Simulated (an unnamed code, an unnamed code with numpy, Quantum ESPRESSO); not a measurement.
# Quantum ESPRESSO and the unnamed code on the carriers of CaC2, part 2 of 2

Aim: do two plane-wave programs agree on the gap, masses and deformation potentials of CaC2?

Quantum ESPRESSO 7.5 and the unnamed code; DFT LDA, scalar-relativistic, plane waves, PseudoDojo norm-conserving pseudopotentials.

So far, gap on the ground-state mesh (eV): step 2 (ground state, Quantum ESPRESSO) 2.39; step 9 (bands over the whole zone, the unnamed code, LDA PseudoDojo norm-conserving) 2.52.

### 11. Transport from the interpolated bands, the unnamed code (continued)

Mean of the diagonal. Table of Seebeck coefficient by n-type doping:

| n-type doping (cm^-3) | 300 K (μV/K) | 600 K (μV/K) | 900 K (μV/K) |
| --- | --- | --- | --- |
| 1.0e17 | -761 | -854 | -909 |
| 1.0e18 | -563 | -655 | -710 |
| 3.0e18 | -468 | -561 | -616 |
| 1.0e19 | -366 | -458 | -512 |
| 3.0e19 | -274 | -364 | -418 |
| 1.0e20 | -180 | -264 | -316 |
| 3.0e20 | -108 | -178 | -227 |
| 1.0e21 | -53.1 | -100 | -140 |

Mean of the diagonal. Table of Seebeck coefficient by p-type doping:

| p-type doping (cm^-3) | 300 K (μV/K) | 600 K (μV/K) | 900 K (μV/K) |
| --- | --- | --- | --- |
| 1.0e17 | 703 | 791 | 844 |
| 1.0e18 | 505 | 593 | 646 |
| 3.0e18 | 411 | 498 | 552 |
| 1.0e19 | 309 | 395 | 448 |
| 3.0e19 | 218 | 302 | 355 |
| 1.0e20 | 129 | 205 | 255 |
| 3.0e20 | 69.4 | 127 | 170 |
| 1.0e21 | 34 | 66.3 | 95.5 |

Settings: bands on 12×12×12 points, 1093 star functions (5 a point), sums on 72×72×72; no shift of the gap.

The thermal density-of-states mass of electrons, 1.7 mₑ, agrees with 1.7 mₑ from the curvature and the valley count.

### 12. Deformation potentials, the unnamed code

Numbers from this step:

```
conduction volume potential             : 4.809 eV, from the deepest semicore band
valence volume potential                : 2.805 eV, from the deepest semicore band
longitudinal constants                  : 115.5, 115.5, 115.1 GPa, along x, y and z of the run's Cartesian frame, ions relaxed
effective acoustic potentials           : 4.72, 3.53 eV, electrons and holes, as the scattering model takes them: the volume part, with a shear part where a uniaxial potential or b and d were obtained; below cubic symmetry the r.m.s. over the strain directions that were run, each counted once
volume deformation potential of the gap : 2.004 eV, dE_gap/dlnV
pressure coefficient of the gap         : -29.6 meV/GPa
```

Central differences at +-0.005; hydro per unit volume strain; mean over a degenerate set; potential at the nuclei: smooth potential under a Gaussian of 0.2 Å, mean over atoms; neither reference gives absolute potentials. Deformation, by row:

| strain | band | point | kx (Å⁻¹) | ky (Å⁻¹) | kz (Å⁻¹) | dE/d(strain), from the electrostatic potential at the nuclei (eV) | the same from the deepest semicore band (eV) | lowest branch less the mean (eV) | highest branch less the mean (eV) |
| --- | --- | --- | --- | --- | --- | --- | --- | --- | --- |
| hydro | conduction | F | 0.834 | 0.481 | -0.543 | 2.538 | 4.809 | - | - |
| hydro | conduction | Γ | 0 | 0 | 0 | 3.173 | 5.444 | 0 | 0 |
| hydro | valence | T | 0 | 0 | -0.815 | 0.534 | 2.805 | - | - |
| xx | conduction | F | 0.834 | 0.481 | -0.543 | 3.736 | 5.932 | - | - |
| xx | conduction | F | 0 | -0.963 | -0.543 | 5.329 | 7.524 | - | - |
| xx | conduction | Γ | 0 | 0 | 0 | 2.086 | 4.282 | -2.634 | 2.634 |
| xx | valence | T | 0 | 0 | -0.815 | 2.631 | 4.827 | - | - |
| zz | conduction | F | 0.834 | 0.481 | -0.543 | -0.916 | 1.499 | - | - |
| zz | conduction | Γ | 0 | 0 | 0 | 5.353 | 7.768 | 0 | 0 |
| zz | valence | T | 0 | 0 | -0.815 | -3.68 | -1.265 | - | - |

One per cent more volume, by uniform scaling, moves the gap of 2.39 eV by +20 meV.

### 13. Zone-centre phonons and dielectric response, the unnamed code

The force constants come from the linear response of the density to a displacement.

This step: DFT LDA, scalar-relativistic, plane waves, PseudoDojo norm-conserving pseudopotentials (unnamed code).

Contents of input.yaml:

```yaml
crystal:
  lattice:
    - [1.8843517697, 1.0879310013, 3.855343694]
    - [-1.8843517697, 1.0879310013, 3.855343694]
    - [0.0, -2.1758620032, 3.8553436939]
  atoms:
    - { symbol: Ca, position: [0.0, 0.0, 0.0] }
    - { symbol: C, position: [0.553925699, 0.553925699, 0.553925699] }
    - { symbol: C, position: [0.446074301, 0.446074301, 0.446074301] }
kpoints:
  mp_grid: { grid: [9, 9, 9] }
hamiltonian:
  xc: lda
  pseudopotentials: { kind: nc, accuracy: standard }
scf:
  occupations: { method: fixed }
output:
  eigenvalues: true
basis:
  ecutwfc: 1115.67
phonons:
  method: dfpt
  dielectric: true
  rigid_motions: translations
```

The run is started by

```console
dft run input.yaml --threads 4 --pin off --max-ram 9216MiB --backend cpu --events-out ev --progress --plain --runs-dir out
```

The job ended after 1.8 min (4 threads of Arm Neoverse V1, shared host; peak memory 1.9 GiB).

Numbers from this step:

- VBM k: 0.4444, 0.4444, 0.4444
- CBM k: 0, 0.4444, 0.4444
- point group: -3m

ε∞:

```
3.60 0.00 0.00
0.00 3.60 0.00
0.00 0.00 4.84
```

ε₀ (ions relaxed, fixed cell):

```
 7.97  0.00  0.00
 0.00  7.97  0.00
 0.00  0.00 11.83
```

Born charge (rows field, columns displacement) (e), principal values of the symmetric part by kind of site:

| atom | atoms with these values | low | middle | high | mean |
| --- | --- | --- | --- | --- | --- |
| Ca1 | 1 | 2.32 | 2.32 | 2.45 | 2.36 |
| C2 | 2 | -1.22 | -1.16 | -1.16 | -1.18 |

In full for C2:

```
-1.16  0.00  0.00
 0.00 -1.16  0.00
 0.00  0.00 -1.22
```

The ions raise the dielectric constant from 4.01 to 9.26, as means over the axes. At Γ itself the modes leave out the LO-TO term; with it the longitudinal polar modes lie above their transverse partners.

### 14. What came out

* gap: 2.39 (Quantum ESPRESSO), 2.39 (unnamed code) eV
* electron conductivity mass: 0.8 (Quantum ESPRESSO), 0.801 (unnamed code) mₑ
* Seebeck, n-type 1e19 cm⁻³, 300 K: -366 (Quantum ESPRESSO), -366 (unnamed code) µV/K
* Seebeck, p-type 1e19 cm⁻³, 300 K: 309 (Quantum ESPRESSO), 309 (unnamed code) µV/K
* volume deformation potential of the gap: 2.00 (Quantum ESPRESSO), 2.00 (unnamed code) eV
* pressure coefficient of the gap: -29.5 (Quantum ESPRESSO), -29.6 (unnamed code) meV/GPa
* bulk modulus: 66.8 (Quantum ESPRESSO), 66.8 (unnamed code) GPa
* ε∞: 4.01 (Quantum ESPRESSO), 4.01 (unnamed code)
* static dielectric constant: 9.26 (Quantum ESPRESSO), 9.26 (unnamed code)

The gaps differ by 0 meV. Among the quantities of the table that exceed 0.2 in their units, and the masses, the largest relative difference is in the pressure coefficient of the gap (0.3 %), and the median over these 9 is 0.0 %. Both programs use PseudoDojo norm-conserving potentials at the same cutoff, so what differs comes mostly from numerical settings: meshes, grids and thresholds, strain sizes, and the steps for the masses, which are longer in Quantum ESPRESSO away from Γ. The dielectric responses stand on different k-meshes in the two programs, which bears on ε∞ and the Born charges. Potentials of a single edge depend on each program's reference level, so only differences of edges are ranked here. The runs shown took (CPU time) 8.2 min in the unnamed code, on shared hosts. The structure was relaxed in Quantum ESPRESSO beforehand. The strained runs behind the potentials are not shown. Semilocal functionals usually give gaps that are too small, and light masses that are too light along with them.

[Launcher and loader lines and one remark on files are left out of these logs.]

[Logs are printed without paths, hosts, clocks, repeated set-up lines and the standing remarks that a program may print on its own settings, such as how far it seeks lower states.]

[Hosts, paths, dates, database ids (printed as entryN), source tags and the programs' standing remarks are cut or masked in the printed files.]
